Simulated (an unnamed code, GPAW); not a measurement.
# Second-order optical response of CSeO (model structure)

How strongly does CSeO (model structure) double the frequency of light? The cell was made here by substitution or stacking, whether or not such a phase is known. It was built so: All S replaced by Se in the R3m structure of CSO. The cell is first relaxed with the unnamed code.

Program: GPAW 26.7.0. Level of theory: DFT, LDA, plane-wave PAW (GPAW data sets), scalar-relativistic, independent-particle second-harmonic generation. Results are calculated unless marked as measured.

Report form: the programs' logs are mostly left out.

### 1. Set-up

The structure is trigonal, space group R3m (No. 160). The conventional cell has a = 6.948 Å, b = 6.948 Å, c = 6.402 Å, α = 90.00°, β = 90.00°, γ = 120.00°. Nearest to Se lie 1 C at 1.64 Å. O has 1 C at 1.24 Å nearest. Nearest to C lie 1 O at 1.24 Å and 1 Se at 1.64 Å. All S replaced by Se in the R3m structure of CSO. Farther neighbours and most contacts between anions are not listed.

### 2. Relaxation

The structure was built or cut out here, so it is relaxed before any spectrum is computed.

This step: DFT, LDA, plane-wave PAW, default files, scalar-relativistic, relaxation (unnamed code).

input.yaml reads:

```yaml
crystal:
  lattice:
    - [3.4740248617, 2.005729189, 2.1341168]
    - [-3.4740248617, 2.005729189, 2.1341168]
    - [0.0, -4.0114583781, 2.1341168]
  atoms:
    - { symbol: Se, position: [0.541004, 0.541004, 0.541004] }
    - { symbol: O, position: [0.991493, 0.991493, 0.991493] }
    - { symbol: C, position: [0.797703, 0.797703, 0.797703] }
kpoints:
  mp_grid: { grid: [5, 5, 5] }
scf:
  occupations: { method: fermi_dirac, width: 0.05 }
hamiltonian:
  xc: lda
output:
  forces: true
  stress: true
relax:
  f_tol: 0.02
  max_steps: 50
  cell: {}
```

Run with:

```console
dft run input.yaml --threads 1 --pin off --max-ram 4096MiB --backend cpu --events-out ev --progress --plain --runs-dir out
```

Wall time 38 s (1 thread of Arm Neoverse V1, shared host); peak memory 0.34 GiB.

Relaxation path:

```tsv
step	energy less that of the first step (eV)	largest force component (eV/Å)	pressure (GPa)	volume (Å³)
1	0.0000	7.6734	-3.27	89.22
2	-0.3232	2.9949	-0.88	82.37
3	-0.4209	1.1235	0.89	72.94
4	-0.4504	0.5698	0.13	68.38
5	-0.4670	0.2459	-0.49	64.95
6	-0.4758	0.1546	-0.14	62.30
7	-0.4753	0.0148	0.03	62.74
8	-0.4748	0.0298	-0.04	62.96
9	-0.4748	0.0010	0.00	62.95
10*	-0.4597	0.0110	-0.36	62.95
11	-0.4648	0.0027	-0.19	61.80
12	-0.4670	0.0016	-0.06	61.13
13	-0.4681	0.0011	0.00	60.76
14*	-0.4631	0.0006	-0.10	60.76
15	-0.4649	0.0008	0.00	60.18
16*	-0.4634	0.0004	-0.02	60.18
```

Relaxation steps marked * repeat the geometry before them on a plane-wave basis chosen anew for their cell, so energy and pressure can jump there.

The run keeps the 6 symmetry operations that it works with, so distortions that break them were not tested.

```tsv
cell as run	before	after	change
a (Å)	4.544	3.968	-12.7 %
b (Å)	4.544	3.968	-12.7 %
c (Å)	4.544	3.968	-12.7 %
α (°)	99.74	98.53	-1.2 %
β (°)	99.74	98.53	-1.2 %
γ (°)	99.74	98.53	-1.2 %
volume (Å³/atom)	29.74	20.06	-32.5 %
```

The atoms that moved most (Å, as changes of fractional coordinates times the final cell):

```tsv
atom	dx	dy	dz	length
Se1	0.000	0.000	-0.161	0.161
O2	0.000	0.000	0.102	0.102
C3	0.000	0.000	0.059	0.059
```

Final coordinates:

```cif
data_structure
_symmetry_space_group_name_H-M 'P 1'
_symmetry_Int_Tables_number 1
_cell_length_a 3.9683
_cell_length_b 3.9683
_cell_length_c 3.9683
_cell_angle_alpha 98.533
_cell_angle_beta 98.533
_cell_angle_gamma 98.533
_cell_volume 60.18
loop_
_atom_site_label
_atom_site_type_symbol
_atom_site_fract_x
_atom_site_fract_y
_atom_site_fract_z
_atom_site_occupancy
Se1 Se 0.51314 0.51314 0.51314 1
O2 O 0.00914 0.00914 0.00914 1
C3 C 0.80791 0.80791 0.80791 1
```

The relaxation ends with a largest force component of 4.2e-4 eV/Å and a pressure of -0.02 GPa.

### 3. Ground state

The self-consistent density comes first; it also tells whether there is a gap, which decides the occupations and the need for a Drude term.

This step: DFT, LDA, plane-wave PAW (GPAW data sets), scalar-relativistic, ground state (GPAW 26.7.0).

gs.py reads:

```python
from ase import Atoms
from ase.dft.bandgap import bandgap
from gpaw import GPAW, PW, FermiDirac

atoms = Atoms(['Se', 'O', 'C'],
              cell=[[3.007016417764, 1.736101738237, 1.921297797415],
                    [-3.007016417764, 1.736101738237, 1.921297797415],
                    [0.000000000000, -3.472203476524, 1.921297797370]],
              scaled_positions=[[0.513142435000, 0.513142435000, 0.513142435000],
                                [0.009143298400, 0.009143298400, 0.009143298400],
                                [0.807914266600, 0.807914266600, 0.807914266600]],
              pbc=[True, True, True])
atoms.calc = GPAW(mode=PW(400), xc='LDA', kpts={'size': (6, 6, 6), 'gamma': True},
                  occupations=FermiDirac(0.05), maxiter=150, txt='gs.txt')
print('energy (eV)', atoms.get_potential_energy())
print('Fermi level (eV)', atoms.calc.get_fermi_level())
print('valence electrons', atoms.calc.get_number_of_electrons())
print('gap (eV)', bandgap(atoms.calc, output=None)[0])
print('direct gap (eV)', bandgap(atoms.calc, direct=True, output=None)[0])
atoms.calc.write('gs.gpw')
```

Run with:

```console
OMP_NUM_THREADS=1 python gs.py
```

Read-outs, printed or worked out from the files:

| Quantity | Value |
| --- | --- |
| energy | -18.67 eV |
| Fermi energy | 2.207 eV |
| gap on the k-mesh | 3.542 eV |
| direct gap on the mesh | 3.818 eV |
| electrons | 16 |

There is a gap, 3.54 eV on this mesh (points off the mesh can give less).

### 4. Momentum matrix elements

Second-order sums need momentum matrix elements between all pairs of bands on a mesh that isn't folded by the point group.

This step: DFT, LDA, plane-wave PAW (GPAW data sets), scalar-relativistic, bands at fixed density, momentum matrix elements (GPAW 26.7.0).

nlo.py reads:

```python
from ase.dft.bandgap import bandgap
from gpaw import GPAW, FermiDirac
from gpaw.nlopt.matrixel import make_nlodata

calc = GPAW('gs.gpw').fixed_density(kpts={'size': (8, 8, 8), 'gamma': False}, nbands=27, convergence={'bands': 21},
                                    occupations=FermiDirac(0.001), symmetry={'point_group': False, 'time_reversal': True}, txt='nlo.txt')
print('gap (eV)', bandgap(calc, output=None)[0])
print('direct gap (eV)', bandgap(calc, direct=True, output=None)[0])
print('top band over the Fermi level (eV)', min(calc.get_eigenvalues(kpt=k)[20] for k in range(len(calc.get_ibz_k_points()))) - calc.get_fermi_level())
calc.write('nlo.gpw', mode='all')
make_nlodata('nlo.gpw', ni=0, nf=21).write('mml.npz')
```

Run with:

```console
OMP_NUM_THREADS=1 python nlo.py
```

Numbers from this step:

```
direct gap on the mesh : 3.774 eV
```

### 5. Second-harmonic generation

χ(2) couples two photons to one and vanishes in a crystal with a centre of inversion.

This step: DFT, LDA, plane-wave PAW (GPAW data sets), scalar-relativistic, independent-particle second-harmonic generation (GPAW 26.7.0).

shg.py reads:

```python
import numpy as np
from gpaw.mpi import world
from gpaw.nlopt.basic import NLOData
from gpaw.nlopt.shg import get_shg

nlodata = NLOData.load('mml.npz', comm=world)
w = np.linspace(0.05, 6, 121)
for pol in ['xxy', 'xxz', 'zxx', 'zzz']:
    x = get_shg(nlodata, freqs=w, eta=0.1, pol=pol, eshift=0.5, gauge='lg', out_name=f'shg_{pol}.npy')
    np.savetxt(f'shg_{pol}.txt', np.c_[w, x[1].real * 1e12, x[1].imag * 1e12], fmt='%.5g', header='eV, Re and Im chi(2) in pm/V')
```

Run with:

```console
OMP_NUM_THREADS=1 python shg.py
```

This step gave:

| Item | Value |
| --- | --- |
| largest chi(2) component at low energy | 114.0 pm/V |
| largest chi(2) at a resonance | 1340 pm/V |

|χ(2)(−2ω;ω,ω)| against pump photon energy:

```tsv
pump photon energy (eV)	xxy (pm/V)	xxz (pm/V)	zxx (pm/V)	zzz (pm/V)
0.5	6.64	4.32	67.6	121
1.0	8.40	2.83	78.2	147
1.5	13.5	2.65	107	220
2.0	37.6	28.1	237	537
2.5	60.9	87.8	212	746
3.0	37.4	86.0	92.4	489
3.5	27.0	79.9	65.2	465
4.0	38.9	100	45.9	521
4.5	155	398	37.0	1322
5.0	38.9	99.2	33.6	181
5.5	39.0	85.7	13.9	298
6.0	33.3	21.4	19.9	136
```

### 6. Broadening in the shift current, 0.2 eV

This step: DFT, LDA, plane-wave PAW (GPAW data sets), scalar-relativistic, independent-particle shift current (GPAW 26.7.0).

shift.py reads:

```python
import numpy as np
from ase.units import Ha
from gpaw.mpi import world
from gpaw.nlopt.basic import NLOData
from gpaw.nlopt.shift import get_shift

nlodata = NLOData.load('mml.npz', comm=world)
w = np.linspace(0.0, 8, 121)
for pol in ['xxy', 'xxz']:
    x = get_shift(nlodata, freqs=w, eta=0.2, pol=pol, eshift=0.5 / Ha, Etol=0.01, out_name=f'shift_{pol}.npy')
    np.savetxt(f'shift_{pol}.txt', np.c_[w, x[1].real * 1e6], fmt='%.5g', header='eV, sigma in uA/V^2')
```

Run with:

```console
OMP_NUM_THREADS=1 python shift.py
```

This step gave:

- largest shift conductivity in size: 18.04 uA/V²

The shift-current conductivity by photon energy; values in uA/V²:

```tsv
photon energy (eV)	xxy	xxz
0.0	0	0
0.2	0.00553	0.0133
0.4	0.0112	0.0268
0.6	0.0172	0.0409
0.8	0.0236	0.0558
1.0	0.0307	0.0719
1.2	0.0388	0.0895
1.4	0.0481	0.109
1.6	0.0590	0.132
1.8	0.0722	0.158
2.0	0.0883	0.189
2.2	0.109	0.226
2.4	0.135	0.272
2.6	0.169	0.330
2.8	0.217	0.406
3.0	0.284	0.507
3.2	0.384	0.650
3.4	0.544	0.861
3.6	0.821	1.20
3.8	1.37	1.78
4.0	2.67	2.98
4.2	6.38	5.92
4.4	10.9	13.7
4.6	9.44	18.0
4.8	7.64	15.4
5.0	6.36	13.7
5.2	4.91	12.9
5.4	3.03	12.3
5.6	0.800	13.0
5.8	-0.0173	10.5
6.0	0.129	8.39
6.2	0.326	6.51
6.4	0.496	5.60
6.6	0.761	5.10
6.8	0.750	4.36
7.0	0.458	3.49
7.2	0.0400	2.52
7.4	-0.371	2.11
7.6	-0.915	1.80
7.8	-1.56	1.21
8.0	-1.74	0.744
```

### 7. Results

```json
{
 "largest chi(2) component at low energy (second-harmonic generation, zzz, scissors 0.5 eV)": "114 pm/V",
 "largest shift conductivity in size (broadening in the shift current, 0.2 eV, scissors 0.5 eV)": "18.0 uA/V²"
}
```

What this shows: The largest component at low energy is 114 pm/V with a scissors shift of 0.5 eV; the highest resonance of the components run reaches 1340 pm/V on the program's fine grid, a height that hangs on mesh and broadening. Heights and fine structure depend on the k-mesh and the broadening typed. These are independent-particle sums without local fields or excitons; the scissors shift is typed, and χ(2) falls as the gap grows. Second-order sums converge slowly in k, and this mesh is coarse, so single components can be off by a large factor. Besides steps told in other documents, this task had 1 run with a known fault of program or setting; those not told in a step above aren't shown.

[Machine, clock and banner lines and Python warnings are left out of the logs.]

[Logs are printed without paths, hosts, clocks, repeated set-up lines and the standing remarks that a program may print on its own settings, such as how far it seeks lower states.]

[Hosts, paths, dates, database ids (printed as entryN), source tags and the programs' standing remarks are cut or masked in the printed files.]
